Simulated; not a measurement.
# P_B (−2) in a 54-atom cell of BP (F-43m), part 2 of 2

How does the lattice of BP (F-43m) respond to P_B at charge −2, and which states lie at the filling edge? The model is a cell of 54 host atoms with 1 B taken out and 1 P put in.

Plane-wave PAW DFT, r2SCAN; relaxation and single points of a defect supercell at fixed charge in a uniform background.

So far: The starting structure; Geometry, r2SCAN.

**3. Single point**

Level of this step: plane-wave PAW DFT, r2SCAN; single point of a charged defect supercell on the structure relaxed with r2SCAN.

This run also reports how far each state near the gap is spread.

qm2.point/input.yaml

```yaml
crystal:
  checkpoint: "../qm2.relax.run"
  host: checkpoint
total_charge: -2
basis:
  ecutwfc: 500
  xc_grid: 2
hamiltonian:
  xc: r2scan
kpoints:
  mp_grid: { grid: [2, 2, 2], shift: [0.5, 0.5, 0.5] }
scf:
  occupations: { method: fixed }
  max_iter: 60
output:
  forces: true
  eigenvalues: true
  charged_corrections:
    epsilon: 9.31
    static_epsilon: 9.42
    defect_position: [0.666667, 0.333333, 0.666667]
  eigenstates: { localisation: true }
  populations: true
checkpoint:
  read: "../qm2.relax.run"
  write: "../qm2.point.run"
  compress: false
  write_wavefunctions: false
  write_every: 100000
```

Launch:

```console
> dft run input.yaml --threads 4 --pin off --max-ram 7536MiB --backend cpu --events-out ev --progress --plain --runs-dir out
```

Numbers of over 12 decimals in the logs are rounded to 6 here.

Log:

```text
[...]
crystal.checkpoint: the structure is that of <dir>, a `relax` run, at its step 9: its result, under r2scan at a charge of -2 e; 54 atoms read, 0 with a starting moment; crystal.structure_sha256 for this input is
[...]
Crystal: 54 atoms, lattice volume = 630.197 Å³
Basis set: ecut = 500 eV, 16049 PW (Γ), exchange–correlation on 144×144×144 points (8 copies of the dense FFT grid, shifted against one another)
Bands: 164, of which v1, the nominal top of the filled ones, is band 110 counted from 1 (109 counted from 0)
Symmetry: 1 space group operations
[...]
k-points: 4 of 8 (time reversal used)
[...]
SCF iter   1: F=—  HF=-25326.530597 eV  |F-HF|=—  |Δ(HF+E_count)|=         —  Δρ=2.01e-6  dr2=2.06e-8  dr2_τ=2.75e-10  ethr=2.96e-11  ⟨swp⟩=3.0  Hψ=1537  notcnv=0
[...]
SCF iter   2: F=-25326.530597 eV  HF=-25326.530597 eV  |F-HF|=4.43e-9  |Δ(HF+E_count)|=   6.99e-9  Δρ=1.28e-6  dr2=8.60e-9  dr2_τ=1.09e-10  ethr=9.35e-12  ⟨swp⟩=3.0  Hψ=1122  notcnv=0
SCF 1 converged in 2 iterations: F = -25326.530597 eV  dr2 = 8.60e-9
[...]
SCF converged after 2 iterations
Free energy (F): -25326.530597 eV
[...]
Internal energy: -25326.530597 eV  (E = F + TS)
E sigma→0 (E₀):  -25326.530597 eV
Fermi energy:    11.391084 eV
[...]
--- Forces (eV/Å), atoms counted from 1 ---
  atom   1  B     -0.00080380    -0.00235910     0.00129974
  atom   2  P      0.00048991     0.00064140     0.00197790
  [... 2 atoms left out ...]
  atom   5  B     -0.00022683     0.00089912     0.00036496
  [... 16 atoms left out ...]
  atom  22  P     -0.00048224    -0.00217407    -0.00073103
  [... 1 atom left out ...]
  atom  24  P      0.00061204     0.00275776    -0.00080448
  atom  25  B     -0.00010294    -0.00022671    -0.00286216
  [... 2 atoms left out ...]
  atom  28  P      0.00106425    -0.00203335     0.00243422
  [... 8 atoms left out ...]
  atom  37  B     -0.00022788     0.00025477    -0.00172138
  [... 2 atoms left out ...]
  atom  40  P      0.00024230     0.00061519     0.00165769
  [... 2 atoms left out ...]
  atom  43  B      0.00191241     0.00335638     0.00054719
  [... 3 atoms left out ...]
  atom  47  P      0.00305159     0.00096248     0.00121827
  [... 5 atoms left out ...]
  atom  53  B      0.00033076    -0.00177169     0.00064621
  [... 1 atom left out ...]
  max |Σ_I F_I| component: 1.51e-3 eV/Å
--- Charged-cell corrections in eV (Makov–Payne, q = -2.000 e, ε = 9.310 of the electrons, 9.420 with the ions) ---
[...]
E_corr1          = +1.042108  (monopole, q²α_M/2εL)
  F Makov-Payne    = n/a  (the rows are of the electrons' constant alone; dft place-levels tells what screens the charge)
[...]
--- Band table (eV) ---
[...]
[... further k-points left out ...]
--- Löwdin populations: 54 sites ---
  site symbol       q [e]
     0      B      3.7275
     1      P      4.2603
  [... 2 atoms left out ...]
     4      B      3.7459
  [... 16 atoms left out ...]
    21      P      4.4547
  [... 1 atom left out ...]
    23      P      4.3133
    24      B      3.7426
  [... 2 atoms left out ...]
    27      P      4.3417
  [... 8 atoms left out ...]
    36      B      3.7459
  [... 2 atoms left out ...]
    39      P      4.3134
  [... 2 atoms left out ...]
    42      B      3.7484
  [... 3 atoms left out ...]
    46      P      4.9314
  [... 5 atoms left out ...]
    52      B      3.7486
  [... 1 atom left out ...]
  spilling = 0.011257 (of n_electrons = 220.000000)
```

The job ended after 27 s (4 threads of Arm Neoverse V1, shared host; peak memory 2.6 GiB; 1.7 min of CPU time).

From eigenstates.tsv, first k-point; energies on the run's zero. The participation number counts the atoms that a state is spread over, of 54; bands count from 0.

```csv
spin,band,energy (eV),occupation,participation,largest share on,share
both,104,8.119,2.00,53.0,B33,0.03
both,105,8.317,2.00,53.4,P47,0.03
both,106,9.052,2.00,52.7,B1,0.02
both,107,9.061,2.00,52.8,B27,0.02
both,108,10.706,2.00,34.3,P47,0.07
both,109,10.985,2.00,39.7,P47,0.08
both,110,11.050,0.00,45.3,P47,0.06
both,111,11.094,0.00,23.1,P47,0.14
both,112,11.367,0.00,45.0,P28,0.04
both,113,11.388,0.00,45.1,P24,0.04
both,114,11.572,0.00,49.7,P14,0.04
```

Löwdin populations of the atoms near the centre, and their excess over far atoms of the same element, which can also hold differences between inequivalent host sites (the log counts sites from 0):

```csv
atom,distance from the centre (Å),electrons,excess
P47,0.08,4.931,0.670
P24,2.15,4.313,0.052
P40,2.15,4.313,0.052
P28,2.16,4.342,0.080
P22,2.28,4.455,0.193
B37,3.22,3.746,0.022
B5,3.22,3.746,0.022
B53,3.23,3.749,0.025
```

From the caveats of place-levels on the r2SCAN run of this state at a 2×2×2 shifted mesh, each cut to its opening words:

- charge −2: it parts from the run at its places by a charge that spreads by about 1.7 Å along one vector (1.4 Å or more is wide), by its potential at epsilon 9.31, taken [...]
- charge −2: a band-filling correction moves a carrier to the host's band edge, which changes its energy by -1.604 eV
- charge −2: filled levels lie above empty ones at the fixed electron count

**4. What came out**

```json
{
 "charge": "−2",
 "total moment": "none, the run has no spin polarisation",
 "energy gained in the first finished relaxation of this state as set up": "3.31 eV, from the randomly displaced start",
 "largest displacement from the ideal sites": "0.31 Å",
 "neighbours of P47": "P 2.12, P 2.12, P 2.16, P 2.35, B 3.16, B 3.16, B 3.18, B 3.20, B 3.20 Å",
 "move of P47 off its site": "0.08 Å",
 "states at the filling edge": "highest filled above lowest empty"
}
```

What this shows: At charge −2 the cell relaxes by 3.31 eV from its start (a figure that depends in part on that start) in its first finished relaxation; after the last one (r2SCAN) atoms stand up to 0.31 Å from the ideal sites. place-levels (r2SCAN) holds charge −2 at 0 μB (lowest) and 2 μB (0.10 eV over the lowest), and puts (−1/−2) at 1.46 eV (with band filling) (no change of the lowest state) above the valence top, with a gap of 1.41 eV. The energy fell by 3.314 eV from the randomly displaced start; against the sites as typed, P22 ends farthest off, by 0.31 Å, once the mean shift is taken out. Against a neutral run at the same places, place-levels reads the difference in charge as wide (1.69 Å where it is widest against the cell, wide from 1.36 Å); the carrier so read can be that of either run. Under r2SCAN at a 2×2×2 shifted mesh, the highest filled level lies above the lowest empty one, over k-points or spin channels, which fixed occupations don't describe. Under r2SCAN at a 2×2×2 shifted mesh, the place-levels run that reads this state adds a band-filling term of -1.60 eV, which it does where it finds carriers beyond a band edge of the host. Limits: r2SCAN makes the gap too small and tends to spread out bound carriers.

[Logs are printed without paths, hosts, clocks, repeated set-up lines and the standing remarks that a program may print on its own settings, such as how far it seeks lower states.]

[Hosts, paths, dates, database ids (printed as entryN), source tags and the programs' standing remarks are cut or masked in the printed files.]

[A defect's name tells the site on which it was built; relaxed atoms can leave that site.]

[For some hosts the program warned that the k-mesh of the response run may be too coarse for force constants and the static dielectric constant; such warnings are not shown here.]
